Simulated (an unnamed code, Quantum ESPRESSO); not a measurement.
# HBr (Cmc2_1): Raman and infrared activity, part 2 of 3

Which lines does HBr (Cmc2_1) show in Raman and infrared spectra?

Quantum ESPRESSO 8.0 development, patched; DFT LDA, scalar-relativistic, plane waves, PseudoDojo norm-conserving pseudopotentials.

So far. Step 2 (A first look): A gap of 4.3 eV opens on this mesh, so the crystal is taken as an insulator; the start stands at 1.6 GPa. Step 4 (Self-consistent run for the response): The cell stands at -0.024 GPa, close enough for phonons. The relaxed cell has a, b, c = 5.957, 4.976, 5.032 Å (conventional setting).

### 5. Linear response at Γ

At q = 0 one unit cell holds all displacements; symmetry groups them into irreducible representations that are solved one by one. The response to a field gives ε∞ and the Born charges, which polar modes need. Third-order response adds the Raman tensors.

ph.in reads:

```
phonons
&inputph
   prefix = 'x'
   outdir = './tmp'
   fildyn = 'g.dyn'
   tr2_ph = 1.0d-18
   epsil = .true.
   lraman = .true.
   elop = .true.
/
0.000000000 0.000000000 0.000000000
```

On the command line:

```sh
OMP_NUM_THREADS=1 mpirun -n 8 ph.x -nk 8 -in ph.in > ph.out
```

The log of the run:

```text
[banners, grids, parts of the stress and lines that vanish by symmetry left out]
[banner, memory and clock lines left out]
Program PHONON v.8.0dev

[...]
(   1q-points):
[...]
Exchange-correlation= PW
                           (   1   4   0   0   0   0   0)
[...]
kinetic-energy cut-off    =      62.0000  Ry
     charge density cut-off    =     248.0000  Ry
     convergence threshold     =      1.0E-18
[...]
Exchange-correlation= PW
                           (   1   4   0   0   0   0   0)
[...]
q = (   0.0000000   0.0000000   0.0000000 )
      5 Sym.Ops. (with q -> -q+G )
     G cutoff =  337.8579  (  33129 G-vectors)     FFT grid: ( 40, 40, 48)
     number of k points=    39
[...]
Mode symmetry, C_2v (mm2)  point group:
[...]
Dielectric constant
[...]
End of electric fields calculation
          Dielectric constant in cartesian axis
          (       2.817037725       0.000000000       0.000000000 )
          (       0.000000000       3.925909065       0.000000000 )
          (       0.000000000       0.000000000       4.336988101 )
          Effective charges (d Force / dE) in cartesian axis without acoustic sum rule applied (asr)
           atom    1  H     Mean Z*:        0.89995
      Ex  (        0.10589        0.00000       -0.00000 )
      Ey  (       -0.00000        1.05610       -1.00184 )
      Ez  (        0.00000       -1.38258        1.53786 )
           atom    2  H     Mean Z*:        0.89995
      Ex  (        0.10589       -0.00000        0.00000 )
      Ey  (       -0.00000        1.05610        1.00184 )
      Ez  (        0.00000        1.38258        1.53786 )
           atom    3  Br    Mean Z*:       -0.90053
      Ex  (       -0.10679        0.00000       -0.00000 )
      Ey  (        0.00000       -1.05671       -0.05483 )
      Ez  (        0.00000        0.00699       -1.53810 )
           atom    4  Br    Mean Z*:       -0.90053
      Ex  (       -0.10679        0.00000        0.00000 )
      Ey  (        0.00000       -1.05671        0.05483 )
      Ez  (       -0.00000       -0.00699       -1.53810 )
          Effective charges Sum: Mean:       -0.00117
[...]
Effective charges (d Force / dE) in cartesian axis with asr applied:
           atom    1  H     Mean Z*:        0.90024
[...]
atom    2  H     Mean Z*:        0.90024
[...]
atom    3  Br    Mean Z*:       -0.90024
[...]
atom    4  Br    Mean Z*:       -0.90024
[...]
Dielectric constant from finite-differences
          (       2.817081827       0.000000000       0.000000000 )
          (      -0.000000000       3.925848054       0.000000000 )
          (       0.000000000       0.000000000       4.336930261 )
[...]
(       0.000000000       0.000000000       0.199845525 )
          (       0.000000000       0.000000000      -0.000000000 )
          (       0.199845525      -0.000000000       0.000000000 )
          (       0.000000000       0.000000000      -0.000000000 )
          (       0.000000000       0.000000000      -2.253661799 )
          (      -0.000000000      -2.253661799       0.000000000 )
          (       0.199845525      -0.000000000       0.000000000 )
          (      -0.000000000      -2.253661799       0.000000000 )
[...]
(      -0.000000000       1.160377005       0.526373205 )
          (      -0.000000000       0.526373205       0.831558152 )
          (       0.029461485       0.000000000       0.000000000 )
          (       0.000000000       0.628414389       0.857266350 )
          (       0.000000000       0.857266350       0.989836832 )
[...]
Representation #   1 mode #   1
[...]
End of self-consistent calculation
     Convergence has been achieved
     Representation #   2 mode #   2
[...]
End of self-consistent calculation
     Convergence has been achieved
     Representation #   3 mode #   3
[...]
End of self-consistent calculation
     Convergence has been achieved
     Representation #   4 mode #   4
[...]
End of self-consistent calculation
     Convergence has been achieved
[...]
Convergence has been achieved
[...]
Convergence has been achieved
[...]
Convergence has been achieved
[...]
Convergence has been achieved
[...]
Convergence has been achieved
[...]
Convergence has been achieved
     Representation #  11 mode #  11
[...]
End of self-consistent calculation
     Convergence has been achieved
     Representation #  12 mode #  12
[...]
End of self-consistent calculation
     Convergence has been achieved
[...]
Dielectric constant in cartesian axis
          (       2.817037725       0.000000000       0.000000000 )
          (       0.000000000       3.925909065       0.000000000 )
          (       0.000000000       0.000000000       4.336988101 )
          Effective charges (d Force / dE) in cartesian axis without acoustic sum rule applied (asr)
           atom    1  H     Mean Z*:        0.89995
      Ex  (        0.10589        0.00000       -0.00000 )
      Ey  (       -0.00000        1.05610       -1.00184 )
      Ez  (        0.00000       -1.38258        1.53786 )
           atom    2  H     Mean Z*:        0.89995
      Ex  (        0.10589       -0.00000        0.00000 )
      Ey  (       -0.00000        1.05610        1.00184 )
      Ez  (        0.00000        1.38258        1.53786 )
           atom    3  Br    Mean Z*:       -0.90053
      Ex  (       -0.10679        0.00000       -0.00000 )
      Ey  (        0.00000       -1.05671       -0.05483 )
      Ez  (        0.00000        0.00699       -1.53810 )
           atom    4  Br    Mean Z*:       -0.90053
      Ex  (       -0.10679        0.00000        0.00000 )
      Ey  (        0.00000       -1.05671        0.05483 )
      Ez  (       -0.00000       -0.00699       -1.53810 )
          Effective charges Sum: Mean:       -0.00117
[...]
Effective charges (d Force / dE) in cartesian axis with asr applied:
           atom    1  H     Mean Z*:        0.90024
[...]
atom    2  H     Mean Z*:        0.90024
[...]
atom    3  Br    Mean Z*:       -0.90024
[...]
atom    4  Br    Mean Z*:       -0.90024
[...]
q = (    0.000000000   0.000000000   0.000000000 )
[...]
freq (    1) =      -0.016472 [THz] =      -0.549452 [cm-1]
     freq (    2) =      -0.014385 [THz] =      -0.479826 [cm-1]
     freq (    3) =      -0.004621 [THz] =      -0.154132 [cm-1]
     freq (    4) =       1.388539 [THz] =      46.316670 [cm-1]
     freq (    5) =       2.994415 [THz] =      99.882932 [cm-1]
     freq (    6) =       4.287852 [THz] =     143.027361 [cm-1]
     freq (    7) =      13.571482 [THz] =     452.695926 [cm-1]
     freq (    8) =      14.190209 [THz] =     473.334430 [cm-1]
     freq (    9) =      15.437620 [THz] =     514.943590 [cm-1]
     freq (   10) =      24.566170 [THz] =     819.439221 [cm-1]
     freq (   11) =      43.276976 [THz] =    1443.564542 [cm-1]
     freq (   12) =      54.076600 [THz] =    1803.801215 [cm-1]
[...]
Mode symmetry, C_2v (mm2)  point group:
     freq (   1-   1) =         -0.5  [cm-1]   --> B_1  D_3  S_3   I+R
     freq (   2-   2) =         -0.5  [cm-1]   --> A_1  D_1  S_1   I+R
     freq (   3-   3) =         -0.2  [cm-1]   --> B_2  D_4  S_4   I+R
     freq (   4-   4) =         46.3  [cm-1]   --> A_2  D_2  S_2   R
     freq (   5-   5) =         99.9  [cm-1]   --> A_1  D_1  S_1   I+R
     freq (   6-   6) =        143.0  [cm-1]   --> B_1  D_3  S_3   I+R
     freq (   7-   7) =        452.7  [cm-1]   --> A_2  D_2  S_2   R
     freq (   8-   8) =        473.3  [cm-1]   --> A_1  D_1  S_1   I+R
     freq (   9-   9) =        514.9  [cm-1]   --> B_2  D_4  S_4   I+R
     freq (  10-  10) =        819.4  [cm-1]   --> B_1  D_3  S_3   I+R
     freq (  11-  11) =       1443.6  [cm-1]   --> A_1  D_1  S_1   I+R
     freq (  12-  12) =       1803.8  [cm-1]   --> B_1  D_3  S_3   I+R
```

This step gave:

```yaml
miss_of_the_charge_sum_rule: 0.001800 e
largest_acoustic_frequency_at_the_zone_centre_before_the_sum_rule: -0.55 cm⁻¹
highest_optical_zone_centre_mode_no_lo_to_term: 1804 cm⁻¹
lowest_optical_zone_centre_mode: 46.32 cm⁻¹
mean_high_frequency_dielectric_constant: 3.693
largest_born_charge_in_size_third_of_the_trace: 0.9005 e
```

Born charge (rows field, columns displacement), before the sum rule (e), principal values of the symmetric part by kind of site:

```tsv
atom	atoms with these values	low	middle	high	mean
H1	2	0.08	0.11	2.51	0.90
Br3	2	-1.54	-1.06	-0.11	-0.90
```

In full for H1:

```
 0.11  0.00  0.00
 0.00  1.06 -1.00
 0.00 -1.38  1.54
```

High-frequency dielectric tensor:

```
2.82 0.00 0.00
0.00 3.93 0.00
0.00 0.00 4.34
```

The acoustic modes at Γ come out as far as 0.6 cm⁻¹ from zero, where they should vanish, a small numerical error; the Born charges miss their sum rule by 0.0018 e, which is good.

### 6. Modes with the sum rule

A rigid shift of the crystal must cost nothing, but grids and finite bases break this; the acoustic sum rule is imposed before the matrix is diagonalised again. With Born charges the intensities follow, and the static dielectric tensor.

dynmat.in reads:

```
&input
   fildyn = 'g.dyn'
   asr = 'crystal'
   fileig = 'dynmat.eig'
   lperm = .true.
/
```

On the command line:

```sh
dynmat.x -in dynmat.in > dynmat.out
```

The log of the run:

```text
[banner, memory and clock lines left out]
Program DYNMAT v.8.0dev

     Reading Dynamical Matrix from file g.dyn
     ...Force constants read
     ...epsilon and Z* read
     ...Raman cross sections read
     Acoustic Sum Rule: || Z*(ASR) - Z*(orig)|| =    1.113483E-03
     Acoustic Sum Rule: ||dyn(ASR) - dyn(orig)||=    2.702143E-06
     A direction for q was not specified:TO-LO splitting will be absent

     Polarizability (A^3 units)
     multiply by 0.526934 for Clausius-Mossotti correction (not under assume_isolated = 'mt')
        10.783486    0.000000    0.000000
         0.000000   17.364251    0.000000
         0.000000    0.000000   19.803862

     IR activities are in (D/A)^2/amu units
     Raman activities are in A^4/amu units
     multiply Raman by 0.077095 for Clausius-Mossotti correction (not under assume_isolated = 'mt')

# mode   [cm-1]    [THz]      IR          Raman   depol.fact
    1     -0.00   -0.0000    0.0000         0.0000    0.6570
    2      0.00    0.0000    0.0000         0.0000    0.1369
    3      0.00    0.0000    0.0000         0.0000    0.3641
    4     46.32    1.3885    0.0000         3.5277    0.7500
    5     99.88    2.9944    2.8903        19.5830    0.5712
    6    143.03    4.2878    0.7524         5.3661    0.7500
    7    452.70   13.5715    0.0000         1.7126    0.7500
    8    473.33   14.1901    0.6728         3.8214    0.3819
    9    514.94   15.4375    0.5242         1.8636    0.7500
   10    819.44   24.5661    0.2526         0.0843    0.7500
   11   1443.56   43.2769  193.5826      9220.4375    0.1306
   12   1803.80   54.0766   96.6712      3076.4633    0.7500

Electronic dielectric permittivity tensor (relative, adimensional)
         2.817038    0.000000    0.000000
         0.000000    3.925909    0.000000
         0.000000    0.000000    4.336988

 ... with zone-center polar mode contributions
         2.873575    0.000000    0.000000
         0.000000    5.838250   -0.000000
         0.000000   -0.000000   15.364914

 )
[end of the log left out, with the tail of the file of modes that dynmat.x writes under the same name]
```

This step gave:

| Item | Value |
| --- | --- |
| mean static dielectric constant | 8.026 |

Unit eigenvectors of the mass-weighted matrix after the sum rule; no LO-TO term. Modes at Γ, with each element's share of the kinetic energy:

```tsv
mode	frequency (cm⁻¹)	symmetry	H %	Br %
1	0.0	acoustic	1	99
2	0.0	acoustic	1	99
3	0.0	acoustic	1	99
4	46.3	A2	0	100
5	99.9	A1	2	98
6	143.0	B1	1	99
7	452.7	A2	100	0
8	473.3	A1	99	1
9	514.9	B2	99	1
10	819.4	B1	99	1
11	1443.6	A1	98	2
12	1803.8	B1	99	1
```

Displacements in mode 4 (46.3 cm⁻¹), the largest set to 1:
```
H1   0.18  0.00  0.00
H2  -0.18  0.00  0.00
Br3  1.00  0.00  0.00
Br4 -1.00  0.00  0.00
```

Displacements in mode 12 (1803.8 cm⁻¹), the largest set to 1:
```
H1   0.00 -0.95  1.00
H2   0.00 -0.95 -1.00
Br3  0.00  0.01 -0.01
Br4  0.00  0.01  0.01
```

Degenerate modes summed, no LO-TO term. Lines of the infrared spectrum (strongest = 100):

```tsv
position (cm⁻¹)	label	IR intensity, relative
46	A2	0.0
100	A1	1.5
143	B1	0.4
453	A2	0.0
473	A1	0.3
515	B2	0.3
819	B1	0.1
1444	A1	100
1804	B1	50
```

Degenerate modes summed. Raman lines, with heights relative to the strongest:

```tsv
position (cm⁻¹)	label	Raman activity, relative
46	A2	0.0
100	A1	0.2
143	B1	0.1
453	A2	0.0
473	A1	0.0
515	B2	0.0
819	B1	0.0
1444	A1	100
1804	B1	33
```

Static dielectric tensor (ions relaxed, fixed cell):

```
 2.87  0.00  0.00
 0.00  5.84  0.00
 0.00  0.00 15.36
```

The rule moves no optical mode by more than 0.1 cm⁻¹.

### 7. Sum rules set otherwise (asr simple)

The rule can be imposed in more than one way; the choices should agree where the raw error is small.

dynmat.in reads:

```
&input
   fildyn = 'g.dyn'
   asr = 'simple'
   fileig = 'dynmat.eig'
   lperm = .true.
/
```

On the command line:

```sh
dynmat.x -in dynmat.in > dynmat.out
```

The log of the run:

```text
[banner, memory and clock lines left out]
Program DYNMAT v.8.0dev

     Reading Dynamical Matrix from file g.dyn
     ...Force constants read
     ...epsilon and Z* read
     ...Raman cross sections read
     A direction for q was not specified:TO-LO splitting will be absent
     Max |d(i,j)-d*(j,i)| =  0.000001
     Max |d(i,j)-d*(j,i)|/|d(i,j)|:   0.0009%

     Polarizability (A^3 units)
     multiply by 0.526934 for Clausius-Mossotti correction (not under assume_isolated = 'mt')
        10.783486    0.000000    0.000000
         0.000000   17.364251    0.000000
         0.000000    0.000000   19.803862

     IR activities are in (D/A)^2/amu units
     Raman activities are in A^4/amu units
     multiply Raman by 0.077095 for Clausius-Mossotti correction (not under assume_isolated = 'mt')

# mode   [cm-1]    [THz]      IR          Raman   depol.fact
    1     -0.00   -0.0000    0.0000         0.0000    0.1129
    2     -0.00   -0.0000    0.0000         0.0000    0.7500
    3     -0.00   -0.0000    0.0000         0.0000    0.7500
    4     46.32    1.3886    0.0000         3.5277    0.7500
    5     99.88    2.9945    2.8902        19.5828    0.5712
    6    143.03    4.2879    0.7524         5.3661    0.7500
    7    452.69   13.5713    0.0000         1.7126    0.7500
    8    473.34   14.1902    0.6728         3.8212    0.3820
    9    514.94   15.4375    0.5242         1.8636    0.7500
   10    819.44   24.5662    0.2526         0.0843    0.7500
   11   1443.56   43.2770  193.5826      9220.4380    0.1306
   12   1803.80   54.0766   96.6712      3076.4633    0.7500

Electronic dielectric permittivity tensor (relative, adimensional)
         2.817038    0.000000    0.000000
         0.000000    3.925909    0.000000
         0.000000    0.000000    4.336988

 ... with zone-center polar mode contributions
         2.873575   -0.000000   -0.000000
        -0.000000    5.838231   -0.000000
        -0.000000   -0.000000   15.364414

[end of the log left out, with the tail of the file of modes that dynmat.x writes under the same name]
```

Read from the output:

```
mean static dielectric constant : 8.025
```

Zone-centre frequencies as printed; negative means imaginary. Modes:

```tsv
mode	frequency (cm⁻¹)
1	0
2	0
3	0
4	46.32
5	99.88
6	143
7	452.7
8	473.3
9	514.9
10	819.4
11	1444
12	1804
```

Against the first rule no mode moves by more than 0.1 cm⁻¹.

### 8. Sum rules set otherwise: a sum rule for molecules or wires on a crystal

This rule also removes rotations, which suits molecules and not a crystal; it is tried to see the harm.

dynmat.in reads:

```
&input
   fildyn = 'g.dyn'
   asr = 'zero-dim'
   fileig = 'dynmat.eig'
   lperm = .true.
/
```

On the command line:

```sh
dynmat.x -in dynmat.in > dynmat.out
```

The log of the run:

```text
[banner, memory and clock lines left out]
Program DYNMAT v.8.0dev

     Reading Dynamical Matrix from file g.dyn
     ...Force constants read
     ...epsilon and Z* read
     ...Raman cross sections read
     Warning: this looks like a crystal, not a molecule in a box: use asr = 'crystal'
     Acoustic Sum Rule: || Z*(ASR) - Z*(orig)|| =    1.437246E+00
     Acoustic Sum Rule: ||dyn(ASR) - dyn(orig)||=    3.095568E-01
     Message from routine dynmat:
     WARNING: the charges keep any dipole. Ignore the strengths of the modes set to zero; with q typed a rigid rotation may get a frequency
     A direction for q was not specified:TO-LO splitting will be absent

     Polarizability (A^3 units)
     multiply by 0.526934 for Clausius-Mossotti correction (not under assume_isolated = 'mt')
        10.783486    0.000000    0.000000
         0.000000   17.364251    0.000000
         0.000000    0.000000   19.803862

     IR activities are in (D/A)^2/amu units
     Raman activities are in A^4/amu units
     multiply Raman by 0.077095 for Clausius-Mossotti correction (not under assume_isolated = 'mt')

# mode   [cm-1]    [THz]      IR          Raman   depol.fact
    1     -0.00   -0.0000    0.0607        21.7359    0.1536
    2     -0.00   -0.0000    0.2052        75.0871    0.1537
    3     -0.00   -0.0000    0.2324        55.6708    0.1537
    4      0.00    0.0000    2.3291         3.0953    0.7372
    5      0.00    0.0000   11.5224         0.7954    0.4553
    6      0.00    0.0000    0.0062         1.8086    0.7487
    7    121.65    3.6470    4.3657        87.7945    0.2227
    8    438.59   13.1487    0.2893         1.7251    0.7500
    9    464.18   13.9158   12.0134      1302.9996    0.2022
   10    712.60   21.3631   37.0750      2513.7770    0.1938
   11   1099.79   32.9708   64.1304      2866.0289    0.2171
   12   1661.62   49.8142  118.5059      5402.3413    0.2914

Electronic dielectric permittivity tensor (relative, adimensional)
         2.817038    0.000000    0.000000
         0.000000    3.925909    0.000000
         0.000000    0.000000    4.336988

 ... with zone-center polar mode contributions
         2.860048    0.000000   -0.000000
         0.000000    5.112972   -1.969040
        -0.000000   -1.969040   18.013070

[end of the log left out, with the tail of the file of modes that dynmat.x writes under the same name]
```

The run ended normally, but on settings that are not sound.

The fault: a sum rule for molecules or wires on a crystal; 3 optical modes are projected out to zero frequency, as if they were rotations, and the static dielectric tensor is spoilt.

For a crystal the rule has to be 'simple' or 'crystal'.

Zone-centre frequencies as printed; negative means imaginary. Modes:

```tsv
mode	frequency (cm⁻¹)
1	0
2	0
3	0
4	0
5	0
6	0
7	121.7
8	438.6
9	464.2
10	712.6
11	1100
12	1662
```

### 9. Modes along a direction of q (1 0 0)

A longitudinal polar mode sets up a macroscopic field that stiffens it; the term hangs on the direction from which q goes to zero.

dynmat.in reads:

```
&input
   fildyn = 'g.dyn'
   asr = 'crystal'
   fileig = 'dynmat.eig'
   q(1) = 1.0
   q(2) = 0.0
   q(3) = 0.0
/
```

On the command line:

```sh
dynmat.x -in dynmat.in > dynmat.out
```

The log of the run:

```text
[banner, memory and clock lines left out]
Program DYNMAT v.8.0dev

     Reading Dynamical Matrix from file g.dyn
     ...Force constants read
     ...epsilon and Z* read
     ...Raman cross sections read
     Acoustic Sum Rule: || Z*(ASR) - Z*(orig)|| =    1.113483E-03
     Acoustic Sum Rule: ||dyn(ASR) - dyn(orig)||=    2.702143E-06

     Polarizability (A^3 units)
     multiply by 0.526934 for Clausius-Mossotti correction (not under assume_isolated = 'mt')
        10.783486    0.000000    0.000000
         0.000000   17.364251    0.000000
         0.000000    0.000000   19.803862

     IR activities are in (D/A)^2/amu units
     Raman activities are in A^4/amu units
     multiply Raman by 0.077095 for Clausius-Mossotti correction (not under assume_isolated = 'mt')

# mode   [cm-1]    [THz]      IR          Raman   depol.fact
    1     -0.00   -0.0000    0.0000         0.0000    0.1200
    2     -0.00   -0.0000    0.0000         0.0000    0.7046
    3      0.00    0.0000    0.0000         0.0000    0.7302
    4     46.32    1.3885    0.0000         3.5277    0.7500
    5     99.88    2.9944    2.8903        19.5830    0.5712
    6    143.03    4.2878    0.7524         5.3661    0.7500
    7    452.70   13.5715    0.0000         1.7126    0.7500
    8    473.33   14.1901    0.6728         3.8214    0.3819
    9    520.08   15.5916    0.5242         1.8636    0.7500
   10    819.44   24.5661    0.2526         0.0843    0.7500
   11   1443.56   43.2769  193.5826      9220.4375    0.1306
   12   1803.80   54.0766   96.6712      3076.4633    0.7500

[end of the log left out, with the tail of the file of modes that dynmat.x writes under the same name]
```

This step gave:

```
highest mode moved by the LO-TO term : 520.1 cm⁻¹
```

Zone-centre frequencies as printed; negative means imaginary. Modes:

```tsv
mode	frequency (cm⁻¹)
1	0
2	0
3	0
4	46.32
5	99.88
6	143
7	452.7
8	473.3
9	520.1
10	819.4
11	1444
12	1804
```

The field moves one mode, from 515 to 520 cm⁻¹; the others stay.

(Part 2 of 3 ends here.)

[Host names and launcher messages were left out of these logs when they were recorded.]

[Logs are printed without paths, hosts, clocks, repeated set-up lines and the standing remarks that a program may print on its own settings, such as how far it seeks lower states.]

[Hosts, paths, dates, database ids (printed as entryN), source tags and the programs' standing remarks are cut or masked in the printed files.]
